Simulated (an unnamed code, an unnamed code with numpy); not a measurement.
# Electron–phonon renormalisation of the gap of AlN, part 2 of 3

Aim: by how much do lattice vibrations shift the gap of AlN at 0 K and on heating? The cell was relaxed beforehand at this level; its volume lies 2.3 % under that of the starting entry.

unnamed code; DFT LDA, scalar-relativistic, plane waves, PAW.

So far, highest frequency on the path or at a solved wavevector (cm⁻¹): step 5 (phonons, k-mesh 10×10×6, q mesh 2×2×1) 756.

The database entry behind the starting cell differs from later determinations by our own check (inner coordinate u about 0.002 short), so it need not match the best structure at ambient conditions.

## Step 9: The gap's renormalisation, supercell 2×2×1, supercell k mesh 3×3×3

Each thermal configuration displaces all atoms of the supercell along all modes at once, with r.m.s. amplitudes and random signs, and is paired with its mirror image. A pair's edges are averaged and taken against the cell at rest. The pairs give the spread. Only the first pair of displaced runs is shown.

This step: DFT LDA, scalar-relativistic, plane waves, PAW (unnamed code with numpy post-processing).

Numbers from this step:

```
gap at rest                : 4.415 eV
modes left out             : 0
atoms                      : 16
zero point renormalisation : -168.9 meV
Fröhlich term left out     : -207.5 meV at 0 K: isotropic Froehlich term of the waves longer than the supercell, not in the shifts above
```

Fixed cell; edges from the mean electrostatic potential; means over the degenerate sets; no Froehlich term for waves longer than the supercell; rows above 0 K are left out, by a rule for cells under 30 atoms. Renormalisation, by row:

```csv
T (K),pairs of lines,gap shift (meV),standard error (meV),valence edge (meV),conduction edge (meV),potential energy (meV/atom),harmonic value (meV/atom),pressure change (GPa)
0,6,-168.9,6.9,54.9,-113.9,47.56,47.43,1.16
```

## Step 10: Phonons, k-mesh 12×12×6, q mesh 4×4×2

This step: DFT LDA, scalar-relativistic, plane waves, PAW (unnamed code).

System of this step: AlN. It takes space group P6_3mc (No. 186, hexagonal). Conventional cell: a = 3.089 Å, b = 3.089 Å, c = 4.943 Å, α = 90.00°, β = 90.00°, γ = 120.00°. Nearest to Al lie 4 N at 1.88 to 1.89 Å. Nearest to N lie 4 Al at 1.88 to 1.89 Å. Farther neighbours and most contacts between anions are not listed.

input.yaml reads:

```yaml
crystal:
  lattice:
    - [3.0887565816, 0.0, 0.0]
    - [-1.5443782908, 2.6749416658, 0.0]
    - [0.0, 0.0, 4.9433143071]
  atoms:
    - { symbol: Al, position: [0.3333333333, 0.6666666667, -0.0009915993] }
    - { symbol: Al, position: [0.6666666667, 0.3333333333, 0.4990084007] }
    - { symbol: "N", position: [0.3333333333, 0.6666666667, 0.3809915993] }
    - { symbol: "N", position: [0.6666666667, 0.3333333333, 0.8809915993] }
kpoints:
  mp_grid: { grid: [12, 12, 6] }
hamiltonian:
  xc: lda
scf:
  occupations: { method: fixed }
output:
  eigenvalues: true
phonons:
  method: dfpt
  qmesh: [4, 4, 2]
  temperatures: { t_max: 1000, t_step: 50 }
  qpath:
    path:
      - [[0.0, 0.0, 0.0], [0.5, 0.0, 0.0], [0.33333333, 0.33333333, 0.0], [0.0, 0.0, 0.0], [0.0, 0.0, 0.5], [0.5, 0.0, 0.5], [0.33333333, 0.33333333, 0.5], [0.0, 0.0, 0.5]]
      - [[0.5, 0.0, 0.5], [0.5, 0.0, 0.0]]
      - [[0.33333333, 0.33333333, 0.0], [0.33333333, 0.33333333, 0.5]]
    npoints: 10
```

Launch:

```sh
> dft run input.yaml --threads 16 --pin off --max-ram 61440MiB --backend cuda --events-out ev --progress --plain --runs-dir out
```

Wall time 5.6 s (1 × NVIDIA GB200 with 16 threads of Arm Neoverse V2, shared host); peak memory 1.4 GiB; 30 s of CPU time.

## Step 11: The crystal at rest, 128 atoms

System of this step: AlN. The cell holds 128 atoms: 64 Al and 64 N. Its edges and angles: a = 12.355 Å, b = 12.355 Å, c = 9.887 Å, α = 90.0°, β = 90.0°, γ = 120.0°. It derives from AlN, repeated 4×4×2.

input.yaml reads:

```yaml
crystal:
  lattice:
    - [12.3550263265, 0.0, 0.0]
    - [-6.1775131632, 10.6997666631, 0.0]
    - [0.0, 0.0, 9.8866286142]
  atoms:
    - { symbol: Al, position: [0.0833333333, 0.1666666667, 0.9995042004] }
    - { symbol: Al, position: [0.3333333333, 0.1666666667, 0.9995042004] }
    - { symbol: Al, position: [0.5833333333, 0.1666666667, 0.9995042004] }
    - { symbol: Al, position: [0.8333333333, 0.1666666667, 0.9995042004] }
    - { symbol: Al, position: [0.0833333333, 0.4166666667, 0.9995042004] }
    - { symbol: Al, position: [0.3333333333, 0.4166666667, 0.9995042004] }
    - { symbol: Al, position: [0.5833333333, 0.4166666667, 0.9995042004] }
    - { symbol: Al, position: [0.8333333333, 0.4166666667, 0.9995042004] }
[... 52 atom lines left out ...]
    - { symbol: Al, position: [0.1666666667, 0.8333333333, 0.7495042004] }
    - { symbol: Al, position: [0.4166666667, 0.8333333333, 0.7495042004] }
    - { symbol: Al, position: [0.6666666667, 0.8333333333, 0.7495042004] }
    - { symbol: Al, position: [0.9166666667, 0.8333333333, 0.7495042004] }
    - { symbol: "N", position: [0.0833333333, 0.1666666667, 0.1904957996] }
    - { symbol: "N", position: [0.3333333333, 0.1666666667, 0.1904957996] }
    - { symbol: "N", position: [0.5833333333, 0.1666666667, 0.1904957996] }
    - { symbol: "N", position: [0.8333333333, 0.1666666667, 0.1904957996] }
    - { symbol: "N", position: [0.0833333333, 0.4166666667, 0.1904957996] }
    - { symbol: "N", position: [0.3333333333, 0.4166666667, 0.1904957996] }
    - { symbol: "N", position: [0.5833333333, 0.4166666667, 0.1904957996] }
    - { symbol: "N", position: [0.8333333333, 0.4166666667, 0.1904957996] }
    - { symbol: "N", position: [0.0833333333, 0.6666666667, 0.1904957996] }
    - { symbol: "N", position: [0.3333333333, 0.6666666667, 0.1904957996] }
    - { symbol: "N", position: [0.5833333333, 0.6666666667, 0.1904957996] }
    - { symbol: "N", position: [0.8333333333, 0.6666666667, 0.1904957996] }
    - { symbol: "N", position: [0.0833333333, 0.9166666667, 0.1904957996] }
    - { symbol: "N", position: [0.3333333333, 0.9166666667, 0.1904957996] }
    - { symbol: "N", position: [0.5833333333, 0.9166666667, 0.1904957996] }
    - { symbol: "N", position: [0.8333333333, 0.9166666667, 0.1904957996] }
    - { symbol: "N", position: [0.0833333333, 0.1666666667, 0.6904957996] }
    - { symbol: "N", position: [0.3333333333, 0.1666666667, 0.6904957996] }
    - { symbol: "N", position: [0.5833333333, 0.1666666667, 0.6904957996] }
    - { symbol: "N", position: [0.8333333333, 0.1666666667, 0.6904957996] }
    - { symbol: "N", position: [0.0833333333, 0.4166666667, 0.6904957996] }
    - { symbol: "N", position: [0.3333333333, 0.4166666667, 0.6904957996] }
    - { symbol: "N", position: [0.5833333333, 0.4166666667, 0.6904957996] }
    - { symbol: "N", position: [0.8333333333, 0.4166666667, 0.6904957996] }
    - { symbol: "N", position: [0.0833333333, 0.6666666667, 0.6904957996] }
    - { symbol: "N", position: [0.3333333333, 0.6666666667, 0.6904957996] }
    - { symbol: "N", position: [0.5833333333, 0.6666666667, 0.6904957996] }
    - { symbol: "N", position: [0.8333333333, 0.6666666667, 0.6904957996] }
    - { symbol: "N", position: [0.0833333333, 0.9166666667, 0.6904957996] }
    - { symbol: "N", position: [0.3333333333, 0.9166666667, 0.6904957996] }
    - { symbol: "N", position: [0.5833333333, 0.9166666667, 0.6904957996] }
    - { symbol: "N", position: [0.8333333333, 0.9166666667, 0.6904957996] }
    - { symbol: "N", position: [0.1666666667, 0.0833333333, 0.4404957996] }
    - { symbol: "N", position: [0.4166666667, 0.0833333333, 0.4404957996] }
    - { symbol: "N", position: [0.6666666667, 0.0833333333, 0.4404957996] }
    - { symbol: "N", position: [0.9166666667, 0.0833333333, 0.4404957996] }
    - { symbol: "N", position: [0.1666666667, 0.3333333333, 0.4404957996] }
    - { symbol: "N", position: [0.4166666667, 0.3333333333, 0.4404957996] }
    - { symbol: "N", position: [0.6666666667, 0.3333333333, 0.4404957996] }
    - { symbol: "N", position: [0.9166666667, 0.3333333333, 0.4404957996] }
    - { symbol: "N", position: [0.1666666667, 0.5833333333, 0.4404957996] }
    - { symbol: "N", position: [0.4166666667, 0.5833333333, 0.4404957996] }
    - { symbol: "N", position: [0.6666666667, 0.5833333333, 0.4404957996] }
    - { symbol: "N", position: [0.9166666667, 0.5833333333, 0.4404957996] }
    - { symbol: "N", position: [0.1666666667, 0.8333333333, 0.4404957996] }
    - { symbol: "N", position: [0.4166666667, 0.8333333333, 0.4404957996] }
    - { symbol: "N", position: [0.6666666667, 0.8333333333, 0.4404957996] }
    - { symbol: "N", position: [0.9166666667, 0.8333333333, 0.4404957996] }
    - { symbol: "N", position: [0.1666666667, 0.0833333333, 0.9404957996] }
    - { symbol: "N", position: [0.4166666667, 0.0833333333, 0.9404957996] }
    - { symbol: "N", position: [0.6666666667, 0.0833333333, 0.9404957996] }
    - { symbol: "N", position: [0.9166666667, 0.0833333333, 0.9404957996] }
    - { symbol: "N", position: [0.1666666667, 0.3333333333, 0.9404957996] }
    - { symbol: "N", position: [0.4166666667, 0.3333333333, 0.9404957996] }
    - { symbol: "N", position: [0.6666666667, 0.3333333333, 0.9404957996] }
    - { symbol: "N", position: [0.9166666667, 0.3333333333, 0.9404957996] }
    - { symbol: "N", position: [0.1666666667, 0.5833333333, 0.9404957996] }
    - { symbol: "N", position: [0.4166666667, 0.5833333333, 0.9404957996] }
    - { symbol: "N", position: [0.6666666667, 0.5833333333, 0.9404957996] }
    - { symbol: "N", position: [0.9166666667, 0.5833333333, 0.9404957996] }
    - { symbol: "N", position: [0.1666666667, 0.8333333333, 0.9404957996] }
    - { symbol: "N", position: [0.4166666667, 0.8333333333, 0.9404957996] }
    - { symbol: "N", position: [0.6666666667, 0.8333333333, 0.9404957996] }
    - { symbol: "N", position: [0.9166666667, 0.8333333333, 0.9404957996] }
kpoints:
  mp_grid: { grid: [2, 2, 2] }
hamiltonian:
  xc: lda
scf:
  occupations: { method: gaussian, width: 0.01 }
  n_extra_bands: 32
output:
  stress: true
  eigenvalues: true
  eigenstates: { kpoints: [[0.0, 0.0, 0.0], [0.0, 0.0, 0.0]] }
```

The job ended after 2.5 s (1 × NVIDIA GB200 with 16 threads; peak memory 1.5 GiB).

Numbers from this step:

```yaml
free_energy: -56950.8475 eV
pressure: -0.01039 GPa
```

The run ends at a pressure of -0.01 GPa.

## Step 12: The gap's renormalisation, supercell 4×4×2, supercell k mesh 2×2×2

This step: DFT LDA, scalar-relativistic, plane waves, PAW (unnamed code with numpy post-processing).

Numbers from this step:

```yaml
gap_at_rest: 4.417 eV
atoms: 128
zero_point_renormalisation: -231.1 meV
froehlich_term_left_out: -172.7 meV at 0 K: isotropic Froehlich term of the waves longer than the supercell, not in the shifts above
```

## Step 13: Another volume, V/V0 0.985

A slightly different volume, for the modes' and the gap's change with it.

This step: DFT LDA, scalar-relativistic, plane waves, PAW (unnamed code).

System of this step: AlN. Symmetry: P6_3mc, No. 186, hexagonal system. The conventional cell has a = 3.073 Å, b = 3.073 Å, c = 4.918 Å, α = 90.00°, β = 90.00°, γ = 120.00°. Nearest to Al lie 4 N at 1.87 to 1.88 Å. N has 4 Al at 1.87 to 1.88 Å nearest. Farther neighbours and most contacts between anions are not listed.

input.yaml reads:

```yaml
crystal:
  lattice:
    - [3.0732349298, 0.0, 0.0]
    - [-1.5366174649, 2.661499521, 0.0]
    - [0.0, 0.0, 4.9184731124]
  atoms:
    - { symbol: Al, position: [0.3333333333, 0.6666666667, -0.0009915993] }
    - { symbol: Al, position: [0.6666666667, 0.3333333333, 0.4990084007] }
    - { symbol: "N", position: [0.3333333333, 0.6666666667, 0.3809915993] }
    - { symbol: "N", position: [0.6666666667, 0.3333333333, 0.8809915993] }
kpoints:
  mp_grid: { grid: [12, 12, 6] }
hamiltonian:
  xc: lda
scf:
  occupations: { method: fixed }
output:
  forces: true
  stress: true
  eigenvalues: true
relax:
  adjacent_minimum: "off"
  f_tol: 0.001
  max_steps: 60
  cell: { stress_tol: 0.01, fix: [volume] }
```

It took 3.1 s on 1 × NVIDIA GB200 with 16 threads; peak memory 0.97 GiB.

Little changed from the start: no atom moved by 0.005 Å and no cell edge by 0.1 %.

Numbers from this step:

```yaml
free_energy: -1779.7080 eV
pressure: 3.260 GPa
energy_per_atom: -444.9270 eV
volume_per_atom: 10.06 Å³
gap_on_the_ground_state_mesh: 4.545 eV
direct_gap_on_the_ground_state_mesh: 4.545 eV
```

## Step 14: Band edges at this volume, V/V0 0.985

input.yaml reads:

```yaml
crystal:
  lattice:
    - [3.0743743977, 0.0, 0.0]
    - [-1.5371871989, 2.6624863292, 0.0]
    - [0.0, 0.0, 4.9148278805]
  atoms:
    - { symbol: Al, position: [0.3333333333, 0.6666666667, -0.001150833] }
    - { symbol: Al, position: [0.6666666667, 0.3333333333, 0.498849167] }
    - { symbol: "N", position: [0.3333333333, 0.6666666667, 0.381150833] }
    - { symbol: "N", position: [0.6666666667, 0.3333333333, 0.881150833] }
kpoints:
  mp_grid: { grid: [12, 12, 6] }
hamiltonian:
  xc: lda
scf:
  occupations: { method: gaussian, width: 0.01 }
  n_extra_bands: 10
output:
  eigenvalues: true
  eigenstates: { kpoints: [[0.0, 0.0, 0.0], [0.0, 0.0, 0.0]] }
checkpoint:
  read: start.run
  write: ck
  compress: false
  write_wavefunctions: false
  write_every: 100000
```

Wall time 2.1 s (1 × NVIDIA GB200 with 16 threads); peak memory 0.93 GiB.

From the run's Fermi level; bands 1 to 8 are filled. Levels at the listed points:

```
k1  k2  k3  band 6 (eV)  band 7 (eV)  band 8 (eV)  band 9 (eV)  band 10 (eV)  band 11 (eV)
 0   0   0       -2.517       -2.517       -2.272        2.272         4.579         8.508
 0   0   0       -2.517       -2.517       -2.272        2.272         4.579         8.508
```

At this level the gap is 4.54 eV on the k-mesh of the self-consistent run, which can miss the band edges.

## Step 15: Phonons, k-mesh 12×12×6, q mesh 4×4×2 (run 2)

input.yaml, the sections that differ from step 14:

```yaml
scf:
  occupations: { method: fixed }
output:
  eigenvalues: true
phonons:
  method: dfpt
  qmesh: [4, 4, 2]
  temperatures: { t_max: 1000, t_step: 50 }
  qpath:
    path:
      - [[0.0, 0.0, 0.0], [0.5, 0.0, 0.0], [0.33333333, 0.33333333, 0.0], [0.0, 0.0, 0.0], [0.0, 0.0, 0.5], [0.5, 0.0, 0.5], [0.33333333, 0.33333333, 0.5], [0.0, 0.0, 0.5]]
      - [[0.5, 0.0, 0.5], [0.5, 0.0, 0.0]]
      - [[0.33333333, 0.33333333, 0.0], [0.33333333, 0.33333333, 0.5]]
    npoints: 10
# crystal, kpoints, hamiltonian: as in step 14
# checkpoint: removed
```

Run time: 5.8 s. Hardware: 1 × NVIDIA GB200 with 16 threads; peak memory 1.5 GiB.

LO-TO term included. The phonon branches at the labelled points (cm⁻¹):

```csv
point,branch 1,branch 2,branch 3,branch 4,branch 9,branch 10,branch 11,branch 12
Γ,0,0,0,239,683,693,742,931
halfway,164,183,301,322,696,697,744,880
M,223,308,343,409,695,699,750,768
halfway,294,321,388,408,703,710,741,763
K,361,361,364,458,719,719,725,758
halfway,209,220,333,348,698,699,742,860
Γ,0,0,0,239,683,693,742,931
halfway,97,97,186,224,691,691,784,889
A,175,175,175,175,687,687,846,846
halfway,250,250,274,274,689,689,827,827
L,267,267,297,297,691,691,746,746
halfway,252,252,362,362,713,713,744,744
H,243,243,420,420,716,716,744,744
halfway,264,264,296,296,698,698,815,815
A,175,175,175,175,687,687,846,846
jump to L,267,267,297,297,691,691,746,746
halfway,249,275,332,340,696,697,747,759
M,223,308,343,409,695,699,750,768
jump to K,361,361,364,458,719,719,725,758
halfway,295,295,382,448,719,719,731,754
H,243,243,420,420,716,716,744,744
```

The highest branch reaches 931 cm⁻¹ on this path, at Γ. No branch goes imaginary on this path.

## Step 16: Another volume, V/V0 1.015

The cell differs from the one that the last finished run ended in (a 3.074 → 3.104 Å, b 3.074 → 3.104 Å, c 4.915 → 4.968 Å).

input.yaml reads:

```yaml
crystal:
  lattice:
    - [3.1041237827, 0.0, 0.0]
    - [-1.5520618914, 2.6882500523, 0.0]
    - [0.0, 0.0, 4.9679083154]
  atoms:
    - { symbol: Al, position: [0.3333333333, 0.6666666667, -0.0009915993] }
    - { symbol: Al, position: [0.6666666667, 0.3333333333, 0.4990084007] }
    - { symbol: "N", position: [0.3333333333, 0.6666666667, 0.3809915993] }
    - { symbol: "N", position: [0.6666666667, 0.3333333333, 0.8809915993] }
kpoints:
  mp_grid: { grid: [12, 12, 6] }
hamiltonian:
  xc: lda
scf:
  occupations: { method: fixed }
output:
  forces: true
  stress: true
  eigenvalues: true
relax:
  adjacent_minimum: "off"
  f_tol: 0.001
  max_steps: 60
  cell: { stress_tol: 0.01, fix: [volume] }
```

It took 3.7 s on 1 × NVIDIA GB200 with 16 threads; peak memory 0.97 GiB.

(Continued in part 3 of 3.)

[Launcher and loader lines and one remark on files are left out of these logs.]

[Logs are printed without paths, hosts, clocks, repeated set-up lines and the standing remarks that a program may print on its own settings, such as how far it seeks lower states.]

[Hosts, paths, dates, database ids (printed as entryN), source tags and the programs' standing remarks are cut or masked in the printed files.]
